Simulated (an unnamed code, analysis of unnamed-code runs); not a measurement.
# A hop of S in MgIn2S4 (Fd-3m), charge +2, part 2 of 3

Aim: the barrier of one jump in MgIn2S4 (Fd-3m) at charge +2: V_S hop (3.6 Å). The model is a cell of 56 host atoms with 1 S taken out; S is the atom that moves.

unnamed code; plane-wave PAW DFT, PBEsol; nudged elastic band between two relaxed defect structures at fixed charge in a uniform background.

So far: The starting structure; Relaxation of the start point, charge +2; Relaxation of the end point, charge +2.

### Step 4. Nudged elastic band, charge +2

5 movable images are laid between the ends on a pair-potential path, which keeps atoms from colliding in the first guess. Each image feels the true force across the path and a spring force along it. The highest image is set to climb to the top of the path.

This step: plane-wave PAW DFT, PBEsol; nudged elastic band between two relaxed defect structures at fixed charge in a uniform background.

The input, qp2.neb/input.yaml:

```yaml
crystal:
  lattice:
    - [10.75817517, 0.0, 0.0]
    - [0.0, 10.75817517, 0.0]
    - [0.0, 0.0, 10.75817517]
  atoms:
    - { symbol: Mg, position: [-0.00213464, -0.00212531, 0.50055494] }
    - { symbol: Mg, position: [-0.00160688, 0.49884913, 0.00140781] }
    - { symbol: Mg, position: [0.49867724, -0.00167325, 0.00148019] }
    - { symbol: Mg, position: [0.41714061, 0.41717768, 0.58329133] }
    - { symbol: Mg, position: [0.24024966, 0.24039973, 0.75885892] }
    - { symbol: Mg, position: [0.25899674, 0.75366764, 0.24536455] }
    - { symbol: Mg, position: [0.75352108, 0.2589537, 0.24534008] }
    - { symbol: Mg, position: [0.75370216, 0.75385533, 0.74047585] }
    - { symbol: In, position: [0.12322889, 0.1233141, 0.12766869] }
    - { symbol: In, position: [0.12933138, 0.62801562, 0.62845232] }
    - { symbol: In, position: [0.62788579, 0.12949728, 0.628517] }
    - { symbol: In, position: [0.62732291, 0.62747385, 0.09253014] }
    - { symbol: In, position: [0.37471104, 0.37482294, 0.11764621] }
    - { symbol: In, position: [0.3746692, 0.88226178, 0.62496656] }
    - { symbol: In, position: [0.88217471, 0.37478164, 0.62497181] }
    - { symbol: In, position: [0.87521406, 0.87533277, 0.12442107] }
    - { symbol: In, position: [0.37166355, 0.12979072, 0.37228581] }
    - { symbol: In, position: [0.37122086, 0.62762728, 0.86989174] }
    - { symbol: In, position: [0.87262793, 0.12323134, 0.87670984] }
    - { symbol: In, position: [0.90658857, 0.62677224, 0.37230303] }
    - { symbol: In, position: [0.12967659, 0.37180216, 0.37229096] }
    - { symbol: In, position: [0.1231319, 0.87273411, 0.87674177] }
    - { symbol: In, position: [0.62750713, 0.37130781, 0.86986927] }
    - { symbol: In, position: [0.62666109, 0.90666279, 0.37229021] }
    - { symbol: S, position: [0.38355334, 0.13034599, 0.61671243] }
    - { symbol: S, position: [0.38890599, 0.61695437, 0.11359654] }
    - { symbol: S, position: [0.8803095, 0.11653896, 0.11998376] }
    - { symbol: S, position: [0.8860756, 0.61684806, 0.61105099] }
    - { symbol: S, position: [0.36853574, 0.36861831, 0.36579989] }
    - { symbol: S, position: [0.36716409, 0.86981653, 0.86578751] }
    - { symbol: S, position: [0.86969717, 0.36727491, 0.86583234] }
    - { symbol: S, position: [0.86067291, 0.8607561, 0.36936746] }
    - { symbol: S, position: [0.36697714, 0.13412615, 0.13006333] }
    - { symbol: S, position: [0.36847142, 0.63452513, 0.6305979] }
    - { symbol: S, position: [0.86983005, 0.13417699, 0.6324128] }
    - { symbol: S, position: [0.86138738, 0.63075422, 0.13791839] }
    - { symbol: S, position: [0.11245306, 0.11262463, 0.88761503] }
    - { symbol: S, position: [0.13615214, 0.61806044, 0.38269822] }
    - { symbol: S, position: [0.61800914, 0.13623746, 0.38278477] }
    - { symbol: S, position: [0.61717812, 0.61715509, 0.86316001] }
    - { symbol: S, position: [0.38326264, 0.38321114, 0.86840452] }
    - { symbol: S, position: [0.38840435, 0.88618979, 0.382094] }
    - { symbol: S, position: [0.88595939, 0.3884893, 0.38201403] }
    - { symbol: S, position: [0.87988741, 0.88008735, 0.88299478] }
    - { symbol: S, position: [0.13398668, 0.36707378, 0.13006841] }
    - { symbol: S, position: [0.13408799, 0.86991404, 0.63245933] }
    - { symbol: S, position: [0.63446347, 0.36862744, 0.63058008] }
    - { symbol: S, position: [0.63069773, 0.86149069, 0.13790148] }
    - { symbol: S, position: [0.12967416, 0.12982581, 0.36830621] }
    - { symbol: S, position: [0.12944837, 0.63215634, 0.87006232] }
    - { symbol: S, position: [0.63202462, 0.12951157, 0.8701581] }
    - { symbol: S, position: [0.13014576, 0.38362599, 0.61665853] }
    - { symbol: S, position: [0.11640829, 0.88040576, 0.12007356] }
    - { symbol: S, position: [0.61690989, 0.38901663, 0.11360989] }
    - { symbol: S, position: [0.61674164, 0.88624874, 0.6110488] }
total_charge: 2
basis:
  ecutwfc: 420
  xc_grid: 2
hamiltonian:
  xc: pbesol
kpoints:
  mp_grid: { grid: [1, 1, 1], shift: [0.25, 0.25, 0.25] }
scf:
  occupations: { method: fixed }
  max_iter: 150
output:
  forces: true
neb:
  images: 5
  f_tol: 0.04
  climbing: true
  initial_path: idpp
  max_iterations: 45
  order_check: false
  final_atoms:
    - { symbol: Mg, position: [0.07547966, 0.07595373, 0.58212911] }
    - { symbol: Mg, position: [-0.00286494, 0.49849191, 0.00481386] }
[... 5 atom lines left out ...]
    - { symbol: Mg, position: [0.74202054, 0.74249428, 0.74406103] }
[... 3 atom lines left out ...]
    - { symbol: In, position: [0.6208797, 0.62135652, 0.12714983] }
[... 3 atom lines left out ...]
    - { symbol: In, position: [0.86919976, 0.86967342, 0.09621384] }
[... 3 atom lines left out ...]
    - { symbol: In, position: [0.86900513, 0.59003271, 0.37558381] }
[... 3 atom lines left out ...]
    - { symbol: In, position: [0.58955845, 0.86948285, 0.37558312] }
[... 3 atom lines left out ...]
    - { symbol: S, position: [0.87907588, 0.61094896, 0.61424454] }
[... 3 atom lines left out ...]
    - { symbol: S, position: [0.63479443, 0.63527005, 0.37181191] }
[... 3 atom lines left out ...]
    - { symbol: S, position: [0.86526255, 0.63533135, 0.14137121] }
[... 6 atom lines left out ...]
    - { symbol: S, position: [0.87831843, 0.36054468, 0.38510934] }
[... 4 atom lines left out ...]
    - { symbol: S, position: [0.634857, 0.86573826, 0.14137048] }
[... 6 atom lines left out ...]
    - { symbol: S, position: [0.61047578, 0.87955081, 0.614244] }
```

Command:

```bash
> dft run input.yaml --threads 32 --pin off --max-ram 84787MiB --backend cuda --events-out ev --progress --plain --runs-dir out --max-vram 78GiB
```

Numbers of over 12 decimals in the logs are rounded to 6 here.

Output:

```text
[...]
Warning: neb: disabling space-group detection — the band's intermediate images generally break the endpoint symmetry, so the full k-mesh is solved, and no spatial operation symmetrises the density, except that a semilocal band can use its path's symmetry [...]
[...]
parallel-image band execution: 3 concurrent image workers
NEB image 0
[...]
Crystal: 55 atoms, lattice volume = 1245.133 Å³
Basis set: ecut = 420 eV, 24303 PW (Γ), exchange–correlation on 144×144×144 points (8 copies of the dense FFT grid, shifted against one another)
Bands: 291, of which v1, the nominal top of the filled ones, is band 236 counted from 1 (235 counted from 0)
Symmetry: 1 space group operations
k-points: 1
[...]
SCF iter   1: F=—  HF=-131194.519191 eV  |F-HF|=—  |Δ(HF+E_count)|=         —  Δρ=7.70e-3  dr2=1.55e0  ethr=1.77e-3  ⟨swp⟩=5.0  Hψ=828  notcnv=0  defer=51
[...]
SCF iter   2: F=—  HF=-131194.069759 eV  |F-HF|=—  |Δ(HF+E_count)|=   4.49e-1  Δρ=2.55e-3  dr2=1.39e-1  ethr=3.29e-4  ⟨swp⟩=3.0  Hψ=522  notcnv=0  defer=52
[...]
SCF iter  10: F=-131194.020538 eV  HF=-131194.020538 eV  |F-HF|=2.73e-8  |Δ(HF+E_count)|=   2.49e-7  Δρ=7.36e-7  dr2=1.30e-8  ethr=2.12e-11  ⟨swp⟩=4.0  Hψ=850  notcnv=0
SCF 1 converged in 10 iterations: F = -131194.020538 eV  dr2 = 1.30e-8
[...]
NSCF: frozen V_eff on 1 k-points
NEB image 6
[...]
SCF 2 converged in 10 iterations: F = -131194.016499 eV  dr2 = 1.30e-8
[...]
NEB end point (image 0): max|allowed force component| = 1.609e-2 eV/Å (the criterion of neb.relax_end_points is 1.000e-2)
NEB end point (image 6): max|allowed force component| = 1.516e-2 eV/Å (the criterion of neb.relax_end_points is 1.000e-2)
NEB image 1
[...]
SCF 3 converged in 10 iterations: F = -131193.271662 eV  dr2 = 1.37e-8
NEB image 2
[...]
SCF 4 converged in 9 iterations: F = -131192.120702 eV  dr2 = 9.69e-8
[...]
SCF 11 converged in 9 iterations: F = -131192.552726 eV  dr2 = 6.93e-8
[...]
SCF 18 converged in 8 iterations: F = -131193.648567 eV  dr2 = 1.71e-8
[...]
SCF 25 converged in 7 iterations: F = -131192.319811 eV  dr2 = 6.00e-8
[...]
SCF 32 converged in 8 iterations: F = -131193.681396 eV  dr2 = 2.06e-8
[...]
SCF 39 converged in 8 iterations: F = -131192.785126 eV  dr2 = 4.97e-8
[...]
SCF 46 converged in 8 iterations: F = -131192.760726 eV  dr2 = 1.20e-8
[...]
SCF 53 converged in 8 iterations: F = -131193.496044 eV  dr2 = 1.09e-8
[...]
SCF 60 converged in 8 iterations: F = -131192.555407 eV  dr2 = 2.75e-8
[...]
SCF 67 converged in 8 iterations: F = -131193.447244 eV  dr2 = 1.54e-8
[...]
SCF 74 converged in 7 iterations: F = -131192.722412 eV  dr2 = 8.74e-8
[...]
SCF 81 converged in 7 iterations: F = -131192.713242 eV  dr2 = 8.84e-8
[...]
SCF 88 converged in 8 iterations: F = -131193.344211 eV  dr2 = 3.15e-8
[...]
SCF 95 converged in 8 iterations: F = -131192.637206 eV  dr2 = 8.36e-8
[...]
SCF 102 converged in 7 iterations: F = -131193.304489 eV  dr2 = 8.10e-8
[...]
SCF 109 converged in 8 iterations: F = -131192.715120 eV  dr2 = 1.05e-8
[...]
SCF 116 converged in 8 iterations: F = -131192.722302 eV  dr2 = 1.03e-8
[...]
SCF 123 converged in 7 iterations: F = -131193.357222 eV  dr2 = 2.56e-8
[...]
SCF 130 converged in 5 iterations: F = -131192.642587 eV  dr2 = 3.10e-8
[...]
SCF 137 converged in 7 iterations: F = -131193.428142 eV  dr2 = 2.43e-8
[...]
SCF 144 converged in 7 iterations: F = -131192.746525 eV  dr2 = 6.84e-8
[...]
SCF 151 converged in 7 iterations: F = -131192.820019 eV  dr2 = 3.31e-8
[...]
SCF converged after 6 iterations
[...]
6    6.7398      0.004039                                 —
  climbing-image geometry (image 3):
  cell:  # Å, volume = 1245.1333 Å³
    - [10.75817517, 0.0, 0.0]
    - [0.0, 10.75817517, 0.0]
    - [0.0, 0.0, 10.75817517]
  atoms:
    - { symbol: Mg, position: [0.087172, 0.087455, 0.582417] }
    - { symbol: Mg, position: [-0.002792, 0.499545, -0.000436] }
    - { symbol: Mg, position: [0.499256, -0.002504, -0.000439] }
    - { symbol: Mg, position: [0.405828, 0.406115, 0.585728] }
    - { symbol: Mg, position: [0.247435, 0.247727, 0.782341] }
    - { symbol: Mg, position: [0.248496, 0.748228, 0.244941] }
    - { symbol: Mg, position: [0.747941, 0.248784, 0.244942] }
    - { symbol: Mg, position: [0.747369, 0.747658, 0.702819] }
    - { symbol: In, position: [0.119641, 0.119925, 0.118550] }
    - { symbol: In, position: [0.134499, 0.614011, 0.628996] }
    - { symbol: In, position: [0.613730, 0.134785, 0.628994] }
    - { symbol: In, position: [0.627837, 0.628124, 0.093332] }
    - { symbol: In, position: [0.376800, 0.377085, 0.119007] }
    - { symbol: In, position: [0.362828, 0.883579, 0.629832] }
    - { symbol: In, position: [0.883292, 0.363116, 0.629831] }
    - { symbol: In, position: [0.868667, 0.868956, 0.093288] }
    - { symbol: In, position: [0.366499, 0.130588, 0.364277] }
    - { symbol: In, position: [0.377268, 0.632544, 0.870422] }
    - { symbol: In, position: [0.863425, 0.118886, 0.871637] }
    - { symbol: In, position: [0.893152, 0.602646, 0.371918] }
    - { symbol: In, position: [0.130298, 0.366789, 0.364270] }
    - { symbol: In, position: [0.118595, 0.863712, 0.871634] }
    - { symbol: In, position: [0.632257, 0.377557, 0.870419] }
    - { symbol: In, position: [0.602354, 0.893440, 0.371914] }
    - { symbol: S, position: [0.361621, 0.136444, 0.616421] }
    - { symbol: S, position: [0.390016, 0.619341, 0.116212] }
    - { symbol: S, position: [0.877133, 0.106869, 0.116849] }
    - { symbol: S, position: [0.903750, 0.593649, 0.630838] }
    - { symbol: S, position: [0.369228, 0.369517, 0.362767] }
    - { symbol: S, position: [0.359844, 0.870968, 0.872649] }
    - { symbol: S, position: [0.870681, 0.360136, 0.872647] }
    - { symbol: S, position: [0.742780, 0.743071, 0.458188] }
    - { symbol: S, position: [0.362410, 0.133732, 0.122459] }
    - { symbol: S, position: [0.367891, 0.629873, 0.628841] }
    - { symbol: S, position: [0.866416, 0.129600, 0.629981] }
    - { symbol: S, position: [0.862930, 0.633552, 0.135077] }
    - { symbol: S, position: [0.105947, 0.106235, 0.875395] }
    - { symbol: S, position: [0.124905, 0.610725, 0.381407] }
    - { symbol: S, position: [0.610437, 0.125193, 0.381407] }
    - { symbol: S, position: [0.621172, 0.621460, 0.860813] }
    - { symbol: S, position: [0.389628, 0.389916, 0.874522] }
    - { symbol: S, position: [0.370312, 0.887320, 0.381484] }
    - { symbol: S, position: [0.887032, 0.370603, 0.381483] }
    - { symbol: S, position: [0.874245, 0.874535, 0.860932] }
    - { symbol: S, position: [0.133446, 0.362695, 0.122455] }
    - { symbol: S, position: [0.129312, 0.866701, 0.629979] }
    - { symbol: S, position: [0.629586, 0.368177, 0.628839] }
    - { symbol: S, position: [0.633262, 0.863218, 0.135075] }
    - { symbol: S, position: [0.127424, 0.127714, 0.362350] }
    - { symbol: S, position: [0.136170, 0.625781, 0.871992] }
    - { symbol: S, position: [0.625494, 0.136461, 0.871992] }
    - { symbol: S, position: [0.136157, 0.361912, 0.616419] }
    - { symbol: S, position: [0.106581, 0.877419, 0.116848] }
    - { symbol: S, position: [0.619055, 0.390304, 0.116211] }
    - { symbol: S, position: [0.593359, 0.904039, 0.630844] }
```

It took 37 s on 1 × NVIDIA GB200 with 32 threads of Arm Neoverse V2, shared host; peak memory 2.1 GiB; 2.7 min of CPU time.

In the SCF lines HF is the Harris–Foulkes energy and dr2 the Hartree energy of the density residual, in eV; the loop may stop once dr2 is under the threshold and the program's other checks hold. Hψ counts applications of the Hamiltonian.

The path, image by image:

```tsv
image	path (Å)	energy (eV)	S32: x, y, z (Å)
0	0.000	0.0000	9.259, 9.260, 3.974
1	1.125	0.6078	9.104, 9.106, 4.103
2	2.250	1.2873	8.722, 8.724, 4.616
3	3.376	1.3783	7.991, 7.994, 4.929
4	4.497	1.2000	7.338, 7.342, 4.462
5	5.618	0.5719	6.966, 6.971, 4.085
6	6.740	0.0040	6.829, 6.834, 4.000
```

This step gave:

```
free energy      : -131192.6422 eV
barrier forward  : 1.378 eV
barrier backward : 1.374 eV
end less start   : 0.004039 eV
hop length       : 3.434 Å
```

Track of the atom that was set to move:

```tsv
image	x (Å)	y (Å)	z (Å)	nearest neighbour	distance (Å)
0	9.259	9.26	3.974	Mg	2.519
1	9.104	9.106	4.103	In	2.504
2	8.722	8.724	4.616	In	2.416
3	7.991	7.994	4.929	In	2.4
4	7.338	7.342	4.462	In	2.417
5	6.966	6.971	4.085	In	2.507
6	6.829	6.834	4	Mg	2.518
```

The band met its tolerance of 0.04 eV/Å after 31 iterations, with image 3 on top (the start counts as 0). S32, which moves farthest between the ends, has 1 Mg at 2.52 Å and 3 In at 2.57 to 2.64 Å nearest at the start and 2 In at 2.40 Å and 1 Mg at 2.63 Å at the top. In at least one step between neighbouring images a covalent bond changes partner or an atom goes far. The images sample such a step coarsely, so the top may lie higher.

(Continued in part 3 of 3.)

[Logs are printed without paths, hosts, clocks, repeated set-up lines and the standing remarks that a program may print on its own settings, such as how far it seeks lower states.]

[Hosts, paths, dates, database ids (printed as entryN), source tags and the programs' standing remarks are cut or masked in the printed files.]
